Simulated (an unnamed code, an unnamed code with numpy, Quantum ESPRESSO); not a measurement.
# Quantum ESPRESSO and the unnamed code on the carriers of NaCoO2, part 5 of 5

Aim: do two plane-wave programs agree on the gap, masses and deformation potentials of NaCoO2?

Quantum ESPRESSO 7.5 and the unnamed code; DFT PBEsol, scalar-relativistic, plane waves, PseudoDojo stringent norm-conserving pseudopotentials (the session's first sound run).

So far, gap on the ground-state mesh (eV): step 2 (ground state, Quantum ESPRESSO) 0.887; step 9 (bands over the whole zone, the unnamed code, PBEsol) 0.975; step 10 (effective masses, the unnamed code, PBEsol) 0.975. Also hole density-of-states mass at 300 K (m_e): step 5 (transport from the interpolated bands, Quantum ESPRESSO) 13.8; step 11 (unnamed code with numpy, PBEsol) 13.6.

## (12) Deformation potentials, the unnamed code

This step gave:

| Property | Result |
| --- | --- |
| modulus for uniform scaling (Voigt) | 147.5 GPa |
| conduction volume potential | -2.487 eV, from the deepest semicore band |
| valence volume potential | -0.572 eV, from the deepest semicore band |
| longitudinal constants | 314.7, 314.7, 281.2 GPa, along x, y and z of the run's Cartesian frame, ions relaxed |
| effective acoustic potentials | 2.58, 0.65 eV, electrons and holes, as the scattering model takes them: the volume part, with a shear part where a uniaxial potential or b and d were obtained; below cubic symmetry the r.m.s. over the strain directions that were run, each counted once |
| bulk modulus | 145.8 GPa |
| volume deformation potential of the gap | -1.915 eV, dE_gap/dlnV |
| pressure coefficient of the gap | 12.9 meV/GPa |

Central differences at +-0.005; hydro per unit volume strain; mean over a degenerate set; potential at the nuclei: smooth potential under a Gaussian of 0.2 Å, mean over atoms; neither reference gives absolute potentials. Deformation, by row:

| strain | band | point | kx (Å⁻¹) | ky (Å⁻¹) | kz (Å⁻¹) | dE/d(strain), from the electrostatic potential at the nuclei (eV) | the same from the deepest semicore band (eV) | lowest branch less the mean (eV) | highest branch less the mean (eV) |
| --- | --- | --- | --- | --- | --- | --- | --- | --- | --- |
| hydro | conduction | (0,0.27,0.33) | -0.582 | 0.336 | -0.393 | -1.764 | -2.487 | - | - |
| hydro | valence | (0,0.19,0.44) | -0.409 | 0.236 | -0.516 | 0.151 | -0.572 | - | - |
| xx | conduction | (0,0.27,0.33) | -0.582 | 0.336 | -0.393 | -3.718 | -3.33 | - | - |
| xx | conduction | (0,0.27,0.33) | 0 | -0.673 | -0.393 | -1.332 | -0.944 | - | - |
| xx | valence | (0,0.19,0.44) | -0.409 | 0.236 | -0.516 | -0.934 | -0.545 | - | - |
| xx | valence | (0,0.19,0.44) | 0 | -0.472 | -0.516 | -0.684 | -0.295 | - | - |
| zz | conduction | (0,0.27,0.33) | -0.582 | 0.336 | -0.393 | 0.583 | -2.379 | - | - |
| zz | valence | (0,0.19,0.44) | -0.409 | 0.236 | -0.516 | 2.183 | -0.779 | - | - |

One per cent more volume, by uniform scaling, moves the gap of 0.89 eV by -19 meV.

## (13) Zone-centre phonons and dielectric response, the unnamed code

The force constants come from the linear response of the density to a displacement.

This step: DFT PBEsol, scalar-relativistic, plane waves, PAW (unnamed code).

File input.yaml:

```yaml
crystal:
  lattice:
    - [2.8600700195, 0.0, 0.0]
    - [-1.4300350097, 2.4768932935, 0.0]
    - [0.0, 0.0, 5.323643106]
  atoms:
    - { symbol: Na, position: [0.0, 0.0, 0.5] }
    - { symbol: Co, position: [0.0, 0.0, 0.0] }
    - { symbol: O, position: [0.3333333333, 0.6666666667, 0.1851380234] }
    - { symbol: O, position: [0.6666666667, 0.3333333333, 0.8148619766] }
kpoints:
  mp_grid: { grid: [9, 9, 6] }
hamiltonian:
  xc: pbesol
scf:
  occupations: { method: fixed }
output:
  eigenvalues: true
phonons:
  method: dfpt
  dielectric: true
  rigid_motions: translations
```

Started as:

```bash
> dft run input.yaml --threads 4 --pin off --max-ram 9216MiB --backend cpu --events-out ev --progress --plain --runs-dir out
```

Numbers of over 12 decimals in the logs are rounded to 6 here.

The log of the run:

```text
[...]
Crystal: 4 atoms, lattice volume = 37.713 Å³
Basis set: ecut = 420 eV, 737 PW (Γ), exchange–correlation on 40×40×72 points (8 copies of the dense FFT grid, shifted against one another)
Bands: 23, of which v1, the nominal top of the filled ones, is band 19 counted from 1 (18 counted from 0)
Symmetry: 12 space group operations
k-points: 140 of 486 (irreducible under 2 space group operations, time reversal used)
[...]
optical modes at Γ + LO–TO along q̂ = [1.0000, 0.0000, 0.0000]:
      ω (cm⁻¹)  modes    IR ((D/Å)²/amu)
[...]
optical modes at Γ + LO–TO along q̂ = [0.0000, 1.0000, 0.0000]:
      ω (cm⁻¹)  modes    IR ((D/Å)²/amu)
[...]
optical modes at Γ + LO–TO along q̂ = [0.0000, 0.0000, 1.0000]:
      ω (cm⁻¹)  modes    IR ((D/Å)²/amu)
[...]
454.55      2             0.0000
        536.74      2            24.8292
        571.80      1             0.0000
        590.82      1             5.0192
[key lines of the parts left out:]
SCF converged after 9 iterations
Free energy (F): -7690.700155 eV
Fermi energy:    10.920934 eV
```

Wall time 77 s (4 threads of Arm Neoverse V1, shared host); peak memory 1.2 GiB; 4.9 min of CPU time.

Numbers from this step:

```yaml
energy_per_atom: -1922.6750 eV
vbm_k: 0.1111, 0.1111, -0.5
cbm_k: 0, 0.2222, 0.3333
point_group: -3m
```

ε∞:

```
9.58 0.00 0.00
0.00 9.58 0.00
0.00 0.00 4.39
```

ε₀ (ions relaxed, fixed cell):

```
13.47  0.00  0.00
 0.00 13.47  0.00
 0.00  0.00  6.82
```

Born charge (rows field, columns displacement) (e), principal values of the symmetric part by kind of site:

| atom | atoms with these values | low | middle | high | mean |
| --- | --- | --- | --- | --- | --- |
| Na1 | 1 | 0.92 | 0.92 | 1.54 | 1.13 |
| Co2 | 1 | 0.88 | 2.68 | 2.68 | 2.08 |
| O3 | 2 | -1.80 | -1.80 | -1.21 | -1.60 |

In full for Co2:

```
2.68 0.00 0.00
0.00 2.68 0.00
0.00 0.00 0.88
```

The ions raise the dielectric constant from 7.85 to 11.3, as means over the axes. At Γ itself the modes leave out the LO-TO term; with it the longitudinal polar modes lie above their transverse partners.

## (14) Results

```yaml
gap: 0.769 (Quantum ESPRESSO), 0.891 (unnamed code) eV
electron_conductivity_mass: 0.97 (Quantum ESPRESSO), 0.97 (unnamed code) mₑ
seebeck_n_type_1e19_cm_minus3_300_k: -461 (Quantum ESPRESSO), -460 (unnamed code) µV/K
seebeck_p_type_1e19_cm_minus3_300_k: 595 (Quantum ESPRESSO), 593 (unnamed code) µV/K
volume_deformation_potential_of_the_gap: -1.89 (Quantum ESPRESSO), -1.92 (unnamed code) eV
pressure_coefficient_of_the_gap: 12.8 (Quantum ESPRESSO), 12.9 (unnamed code) meV/GPa
bulk_modulus: 145 (Quantum ESPRESSO), 146 (unnamed code) GPa
eps_infinity: 8.54 (Quantum ESPRESSO), 7.85 (unnamed code)
static_dielectric_constant: 12.0 (Quantum ESPRESSO), 11.3 (unnamed code)
```

**Reading.** The gaps differ by 122 meV. Among the quantities of the table that exceed 0.2 in their units, and the masses, the largest relative difference is in the gap (14 %), and the median over these 9 is 0.8 %. The programs use different potentials, which explains part of the differences. The dielectric responses stand on different k-meshes in the two programs, which bears on ε∞ and the Born charges. Potentials of a single edge depend on each program's reference level, so only differences of edges are ranked here. With so small a gap, the hot and lightly doped rows show conduction by both carriers that a wider gap would put off. The runs shown took, of CPU time, 5.3 min in the unnamed code, on shared hosts. The structure was relaxed in Quantum ESPRESSO beforehand. The strained runs behind the potentials are not shown. Semilocal functionals usually give gaps that are too small, and light masses that are too light along with them. The run has no spin, although the cell holds d or f elements that can carry moments. A valley off the symmetry points is so flat that its masses mean little at room temperature. Heavy hole masses rest on level differences of a few meV, which the changing plane-wave count disturbs at this cutoff; they can be off by a quarter.

[Launcher and loader lines and one remark on files are left out of these logs.]

[Logs are printed without paths, hosts, clocks, repeated set-up lines and the standing remarks that a program may print on its own settings, such as how far it seeks lower states.]

[Hosts, paths, dates, database ids (printed as entryN), source tags and the programs' standing remarks are cut or masked in the printed files.]
